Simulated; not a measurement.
## Levels of theory for the phonons of LiBe (Pm-3m)

Which level is worth its cost for the vibrations of LiBe (Pm-3m)?

Main program and level: unnamed code; DFT PBEsol, scalar-relativistic, plane waves, PAW, in the first sound run; inputs show where later runs differ.

## (1) Set-up

It takes space group Pm-3m (No. 221, cubic). The conventional cell has a = 2.811 Å, b = 2.811 Å, c = 2.811 Å, α = 90.00°, β = 90.00°, γ = 90.00°. Li has 8 Be at 2.43 Å nearest. Nearest to Be lie 8 Li at 2.43 Å. Farther neighbours are not listed.

## (2) Bringing the structure to rest

Harmonic phonons are second derivatives at a point where the forces vanish, and they are wanted at zero stress, so atoms and cell are relaxed first.

The input, input.yaml:

```yaml
crystal:
  lattice:
    - [2.811153, 0.0, 0.0]
    - [0.0, 2.811153, 0.0]
    - [0.0, 0.0, 2.811153]
  atoms:
    - { symbol: Li, position: [0.0, 0.0, 0.0] }
    - { symbol: Be, position: [0.5, 0.5, 0.5] }
kpoints:
  mp_grid: { grid: [14, 14, 14] }
hamiltonian:
  xc: pbesol
scf:
  occupations: { method: gaussian, width: 0.1 }
output:
  forces: true
  stress: true
  eigenvalues: true
relax:
  adjacent_minimum: "off"
  f_tol: 0.005
  max_steps: 80
  cell: { stress_tol: 0.05 }
```

Launch:

```sh
$ dft run input.yaml --threads 4 --pin off --max-ram 7168MiB --backend cpu --events-out ev --progress --plain --runs-dir out
```

Numbers of over 12 decimals in the logs are rounded to 6 here.

The program printed:

```text
Engine: dft, aarch64-unknown-linux-gnu
Pseudopotentials: kind: paw
Pseudopotential: Li, paw, valence charge 3, recommended cutoff 420 eV (normal), Li.paw
Pseudopotential: Be, paw, valence charge 2, recommended cutoff 420 eV (normal), Be.paw
Functional definition: PBEsol
  exchange = pbesol_x
  correlation = pbesol_c
Crystal: 2 atoms, lattice volume = 22.215 Å³
Basis set: ecut = 420 eV, 461 PW (Γ), exchange–correlation on 40×40×40 points (8 copies of the dense FFT grid, shifted against one another)
Bands: 7, of which v1, the nominal top of the filled ones, is band 3 counted from 1 (2 counted from 0)
Symmetry: 48 space group operations
Space group: Pm-3m (ITA 221), of the structure as read, at distance tolerance 2.8e-5 Å
k-points: 120 of 2744
Non-local potential: Li, projectors of the file, l = 0: 3, l = 1: 2, l = 2: 1
Non-local potential: Be, projectors of the file, l = 0: 2, l = 1: 2, l = 2: 1
PAW form: soft (Blöchl's): semilocal exchange-correlation on the pseudo side does not see the compensation charge
PAW frozen core: Be, regenerated for the run's functional, and the local potential with it (the file was generated under x = pbe(κ = 0.804, μ = 0.219515), c = pbe(β = 0.066725))
PAW one-centre angular grid: Li, 110 points (default); XC on 64 Gauss nodes
PAW one-centre angular grid: Be, 110 points (default); XC on 64 Gauss nodes
Initial density: superposition of atomic densities (neutral atoms: chi_scale 0, normalization atom), corrected by the library's trained network
Initial wavefunctions: pseudopotential atomic-orbital guess
Functional: x = pbesol(κ = 0.804, μ = 0.123457), c = pbesol(β = 0.046)
SCF iter   1: F=—  HF=-292.603647 eV  |F-HF|=—  |Δ(HF+E_count)|=         —  Δρ=1.82e-3  dr2=5.62e-4  ethr=1.77e-3  ⟨swp⟩=5.0  Hψ=6744  notcnv=0
preconditioner: auto → none  [metal: Δε(μ)=0.073 eV  Ē_g=10.456 eV  σ=0.100 eV  W_gap=0.37  n_scr=0 (ndim 8)  ℏωp=13.6 eV  f_vac=0.000  D(μ)=0.98/eV (n_scr^D=6)]
SCF iter   2: F=—  HF=-292.603053 eV  |F-HF|=—  |Δ(HF+E_count)|=   5.95e-4  Δρ=7.77e-4  dr2=1.01e-4  ethr=1.12e-5  ⟨swp⟩=2.0  Hψ=1922  notcnv=0
SCF iter   3: F=—  HF=-292.602944 eV  |F-HF|=—  |Δ(HF+E_count)|=   1.09e-4  Δρ=4.81e-5  dr2=3.28e-7  ethr=2.02e-6  ⟨swp⟩=2.4  Hψ=1074  notcnv=0  defer=2
SCF iter   4: F=—  HF=-292.602909 eV  |F-HF|=—  |Δ(HF+E_count)|=   3.51e-5  Δρ=4.23e-6  dr2=3.11e-9  ethr=6.56e-9  ⟨swp⟩=2.0  Hψ=978  notcnv=0  defer=2
iter 5 did not close the SCF: its close was put off for the readings that it lacked (scf_convergence_deferred on its scf_iter line)
SCF iter   5: F=-292.602909 eV  HF=-292.602909 eV  |F-HF|=8.53e-12  |Δ(HF+E_count)|=  3.69e-10  Δρ=4.44e-7  dr2=1.83e-11  ethr=6.22e-11  ⟨swp⟩=2.0  Hψ=1081  notcnv=0  defer=2
SCF iter   6: F=-292.602909 eV  HF=-292.602909 eV  |F-HF|=0.00e0  |Δ(HF+E_count)|=  8.98e-12  Δρ=3.76e-8  dr2=2.62e-13  ethr=1.00e-12  ⟨swp⟩=1.8  Hψ=2547  notcnv=0
SCF 1 converged in 6 iterations: F = -292.602909 eV  dr2 = 2.62e-13
  greatest PAW one-centre occupation: 1.000 electrons in one spin orbital (limit 2), on the Li atom at site 0 (counted from 0), in its partial waves of l = 0
relax step   1: F+E_penalty+E_count = -292.60290882 eV  Δ(F+E_penalty+E_count) = +0.000e0 eV  max|allowed force component| = 1.181e-31 eV/Å  Δτ_max = 0.0000 Å  P = -0.357 GPa  Ω = 22.215 Å³  (6 SCF iters, dr2 threshold 1.00e-7 eV, accepted)
Crystal: 2 atoms, lattice volume = 22.101 Å³
Basis set: ecut = 420 eV, 437 PW (Γ), exchange–correlation on 40×40×40 points (8 copies of the dense FFT grid, shifted against one another)
Initial density: handed on by an earlier stage of this run
Initial wavefunctions: those handed on with the density
iter 1 solved again at ethr=6.05e-8 eV; its pass at ethr=3.10e-3 eV (dr2=3.02e-6 eV) is discarded
SCF iter   1: F=—  HF=-292.603122 eV  |F-HF|=—  |Δ(HF+E_count)|=         —  Δρ=9.47e-5  dr2=2.91e-6  ethr=6.05e-8  ⟨swp⟩=2.1  Hψ=7181  notcnv=0
preconditioner: auto → none  [metal: Δε(μ)=0.074 eV  Ē_g=10.489 eV  σ=0.100 eV  W_gap=0.37  n_scr=0 (ndim 8)  ℏωp=13.7 eV  f_vac=0.000  D(μ)=0.98/eV (n_scr^D=6)]
SCF iter   2: F=—  HF=-292.603083 eV  |F-HF|=—  |Δ(HF+E_count)|=   3.83e-5  Δρ=3.90e-5  dr2=4.41e-7  ethr=5.82e-8  ⟨swp⟩=1.6  Hψ=967  notcnv=0
SCF iter   3: F=-292.603083 eV  HF=-292.603083 eV  |F-HF|=9.94e-10  |Δ(HF+E_count)|=   1.93e-7  Δρ=3.13e-6  dr2=1.11e-9  ethr=4.00e-9  ⟨swp⟩=4.8  Hψ=3952  notcnv=0
SCF 2 converged in 3 iterations: F = -292.603083 eV  dr2 = 1.11e-9
relax step   2: F+E_penalty+E_count = -292.60308308 eV  Δ(F+E_penalty+E_count) = -1.743e-4 eV  max|allowed force component| = 5.547e-32 eV/Å  Δτ_max = 0.0000 Å  P = -0.105 GPa  Ω = 22.101 Å³  energy of the carried Pulay correction = +8.818e-6 eV  (3 SCF iters, dr2 threshold 2.00e-7 eV, accepted)
Crystal: 2 atoms, lattice volume = 22.053 Å³
iter 1 solved again at ethr=1.04e-8 eV; its pass at ethr=3.10e-3 eV (dr2=5.20e-7 eV) is discarded
SCF iter   1: F=—  HF=-292.603140 eV  |F-HF|=—  |Δ(HF+E_count)|=         —  Δρ=4.03e-5  dr2=5.02e-7  ethr=1.04e-8  ⟨swp⟩=2.2  Hψ=7183  notcnv=0
preconditioner: auto → none  [metal: Δε(μ)=0.074 eV  Ē_g=10.504 eV  σ=0.100 eV  W_gap=0.38  n_scr=0 (ndim 8)  ℏωp=13.7 eV  f_vac=0.000  D(μ)=0.97/eV (n_scr^D=6)]
SCF iter   2: F=—  HF=-292.603102 eV  |F-HF|=—  |Δ(HF+E_count)|=   3.81e-5  Δρ=1.72e-5  dr2=7.96e-8  ethr=1.00e-8  ⟨swp⟩=2.0  Hψ=1018  notcnv=0
SCF iter   3: F=-292.603102 eV  HF=-292.603102 eV  |F-HF|=2.05e-10  |Δ(HF+E_count)|=   2.95e-8  Δρ=1.38e-6  dr2=2.36e-10  ethr=5.49e-10  ⟨swp⟩=4.0  Hψ=2080  notcnv=0
SCF 3 converged in 3 iterations: F = -292.603102 eV  dr2 = 2.36e-10
relax step   3: F+E_penalty+E_count = -292.60310211 eV  Δ(F+E_penalty+E_count) = -1.903e-5 eV  max|allowed force component| = 1.325e-31 eV/Å  Δτ_max = 0.0000 Å  P = +0.001 GPa  Ω = 22.053 Å³  energy of the carried Pulay correction = +1.247e-5 eV  (3 SCF iters, dr2 threshold 2.74e-8 eV, accepted)
Initial wavefunctions: pseudopotential atomic-orbital guess (no wavefunctions were taken with the density)
iter 1 solved again at ethr=6.90e-10 eV; its pass at ethr=3.10e-3 eV (dr2=3.45e-8 eV) is discarded
SCF iter   1: F=—  HF=-292.603129 eV  |F-HF|=—  |Δ(HF+E_count)|=         —  Δρ=2.85e-6  dr2=5.81e-10  ethr=6.90e-10  ⟨swp⟩=3.1  Hψ=9228  notcnv=0
SCF iter   2: F=—  HF=-292.603092 eV  |F-HF|=—  |Δ(HF+E_count)|=   3.79e-5  Δρ=1.35e-6  dr2=9.23e-11  ethr=1.16e-11  ⟨swp⟩=2.0  Hψ=1140  notcnv=0
SCF iter   3: F=-292.603092 eV  HF=-292.603092 eV  |F-HF|=3.69e-12  |Δ(HF+E_count)|=  8.48e-11  Δρ=2.74e-7  dr2=4.12e-12  ethr=1.00e-12  ⟨swp⟩=4.3  Hψ=2265  notcnv=0
SCF 4 converged in 3 iterations: F = -292.603092 eV  dr2 = 4.12e-12
relax step   4: F+E_penalty+E_count = -292.60309152 eV  Δ(F+E_penalty+E_count) = +1.059e-5 eV  max|allowed force component| = 4.417e-32 eV/Å  Δτ_max = 0.0000 Å  P = +0.000 GPa  Ω = 22.053 Å³  stress off target by 1.41e-4 GPa  SCF on the basis re-selected at this cell (its energy is not comparable with the rows above)  (3 SCF iters)
basis re-selected at this cell: Δ(F+E_penalty+E_count) = +1.059e-5 eV, ΔP = -0.001 GPa vs the last step (what re-selecting the basis moved, of the pressure what is left beyond the Pulay correction that the steps carried, after the strain that the cell walked since its last selection, with what the two solves' SCF thresholds leave and, on support functions, any second-order correction that the steps lacked; it is no m [...]
SCF converged after 3 iterations
Free energy (F): -292.603092 eV
Harris-Foulkes:  -292.603092 eV  (|F-HF|=3.69e-12)
Internal energy: -292.598220 eV  (E = F + TS)
E sigma→0 (E₀):  -292.600656 eV
Entropy (-TS):   -0.004871 eV (-2.436 meV/atom)
Fermi energy:    3.610964 eV
--- Per-component energies (eV) ---
  E_band       = -77.262589
  E_kinetic    = 40.286932
  E_local      = -115.567600  (includes V_loc(G=0)·N_el)
  E_nonlocal   = -28.242207
  E_hartree    = 36.144634
  E_xc         = -29.024434
  E_vxc        = -33.054433  (∫ρ·V_xc dr)
  E_paw        = -76.799338  (= ΣΔE_a)
  E_vpaw       = -12.974555  (= ΣTr[D̂ρ^β])
  E_aug_tail   = -0.000002  (compensation charges beyond the density's cutoff)
  E_ewald      = -119.405736
  E_core_change = 0.009531  (= ΣΔE_core)
  E_smearing   = -0.004871  (= −TS)
  E_closure    = -0.000000  (closes the sum)
  Σ components = -292.603092   (vs F -292.603092, Δ=0.00e0)
--- Forces (eV/Å), atoms counted from 1 ---
  atom   1  Li     0.00000000     0.00000000    -0.00000000
  atom   2  Be    -0.00000000     0.00000000     0.00000000
  max |Σ_I F_I| component: 9.24e-32 eV/Å
--- Stress (GPa, compression-positive) ---
        0.000141       0.000000       0.000000
        0.000000       0.000141      -0.000000
        0.000000      -0.000000       0.000141
  P = ⅓ Tr σ = 0.0001 GPa (0.001 kbar)
--- Band table (eV; the first three rows and the last of 120) ---
  k-point 0: bands = ["-40.3450", "-2.8213", "9.8918", "9.8918", "9.8918", "14.4288", "14.4288"]
  k-point 1: bands = ["-40.3439", "-2.7561", "9.0797", "9.9759", "9.9759", "14.5252", "15.3676"]
  k-point 2: bands = ["-40.3410", "-2.5605", "7.5341", "10.2260", "10.2260", "14.8141", "17.2248"]
  k-point 119: bands = ["-40.2854", "6.1073", "6.1073", "6.1073", "8.6639", "8.6639", "8.6639"]
--- Relaxed structure (3 steps of the walk, 3 accepted, 1 SCFs on fresh bases) ---
  F+E_penalty+E_count = -292.60309152 eV   max|allowed force component| = 4.417e-32 eV/Å   (the final SCF, on the basis selected at the relaxed cell)
  cell:  # Å, volume = 22.0534 Å³
    - [2.804305, 0, 0]
    - [0, 2.804305, 0]
    - [0, 0, 2.804305]
  atoms:
    - { symbol: Li, position: [0, 0, 0.0] }
    - { symbol: Be, position: [0.5, 0.5, 0.5] }
```

Wall time 1.4 s (4 threads of Arm Neoverse V2, shared host); peak memory 0.29 GiB.

Relaxation path:

| step | energy less that of the first step (eV) | largest force component (eV/Å) | pressure (GPa) | volume (Å³) |
| --- | --- | --- | --- | --- |
| 1 | 0.0000 | 0.0000 | -0.36 | 22.22 |
| 2 | -0.0002 | 0.0000 | -0.10 | 22.10 |
| 3 | -0.0002 | 0.0000 | 0.00 | 22.05 |
| 4* | -0.0002 | 0.0000 | 0.00 | 22.05 |

Relaxation steps marked * repeat the geometry before them on a plane-wave basis chosen anew for their cell, so energy and pressure can jump there.

The run keeps the 48 symmetry operations that it works with, so distortions that break them were not tested.

| conventional cell, symmetrised | before | after | change |
| --- | --- | --- | --- |
| a (Å) | 2.811 | 2.804 | -0.2 % |
| b (Å) | 2.811 | 2.804 | -0.2 % |
| c (Å) | 2.811 | 2.804 | -0.2 % |
| volume (Å³/atom) | 11.11 | 11.03 | -0.7 % |

Final coordinates:

```xyz
2
Lattice="2.8043 0.0000 0.0000 0.0000 2.8043 0.0000 0.0000 0.0000 2.8043" Properties=species:S:1:pos:R:3 pbc="T T T"
Li    0.0000    0.0000    0.0000
Be    1.4022    1.4022    1.4022
```

Numbers from this step:

```
pressure          : 1.41e-4 GPa
volume per atom   : 11.03 Å³
gap on the k-mesh : 0 eV
```

In this step the volume went from 11.11 to 11.03 Å³/atom.

## (3) Relaxing to small forces for the phonons

Phonons need a cell at rest on their own settings, so the relaxation is repeated with tight tolerances on forces and stress on the k mesh and occupations of the first response run.

The input, input.yaml:

```yaml
crystal:
  lattice:
    - [2.8043047116, 0.0, 0.0]
    - [0.0, 2.8043047116, 0.0]
    - [0.0, 0.0, 2.8043047116]
  atoms:
    - { symbol: Li, position: [0.0, 0.0, 0.0] }
    - { symbol: Be, position: [0.5, 0.5, 0.5] }
kpoints:
  mp_grid: { grid: [16, 16, 16] }
hamiltonian:
  xc: pbesol
scf:
  occupations: { method: methfessel_paxton, width: 0.2 }
output:
  forces: true
  stress: true
  eigenvalues: true
relax:
  adjacent_minimum: "off"
  f_tol: 0.001
  max_steps: 60
  cell: { stress_tol: 0.01 }
```

The program printed:

```text
[...]
Crystal: 2 atoms, lattice volume = 22.053 Å³
Basis set: ecut = 420 eV, 437 PW (Γ), exchange–correlation on 40×40×40 points (8 copies of the dense FFT grid, shifted against one another)
Bands: 7, of which v1, the nominal top of the filled ones, is band 3 counted from 1 (2 counted from 0)
Symmetry: 48 space group operations
[...]
k-points: 165 of 4096
[...]
0.000000       0.000000      -0.000176
  P = ⅓ Tr σ = -0.0002 GPa (-0.002 kbar)
--- Band table (eV; the first three rows and the last of 165) ---
[...]
--- Relaxed structure (3 steps of the walk, 3 accepted, 1 SCFs on fresh bases) ---
[...]
cell:  # Å, volume = 21.9988 Å³
    - [2.801988, 0, 0]
    - [0, 2.801988, 0]
    - [0, 0, 2.801988]
  atoms:
    - { symbol: Li, position: [0, 0, 0] }
    - { symbol: Be, position: [0.500000, 0.500000, 0.500000] }
[key lines of the parts left out:]
SCF converged after 4 iterations
Free energy (F): -292.610898 eV
Fermi energy:    3.699507 eV
```

It took 1.7 s on 4 threads; peak memory 0.31 GiB; 5.8 s of CPU time.

Little changed from the start: no atom moved by 0.005 Å and no cell edge by 0.1 %.

This step gave:

- pressure: -1.76e-4 GPa
- volume per atom: 11.00 Å³

The forces vanish by symmetry and the pressure is 0.000 GPa, within the tolerances set. The cell now holds 11.00 Å³/atom.

(Continued in part 2 of 4.)

[Logs are printed without paths, hosts, clocks, repeated set-up lines and the standing remarks that a program may print on its own settings, such as how far it seeks lower states.]

[Hosts, paths, dates, database ids (printed as entryN), source tags and the programs' standing remarks are cut or masked in the printed files.]
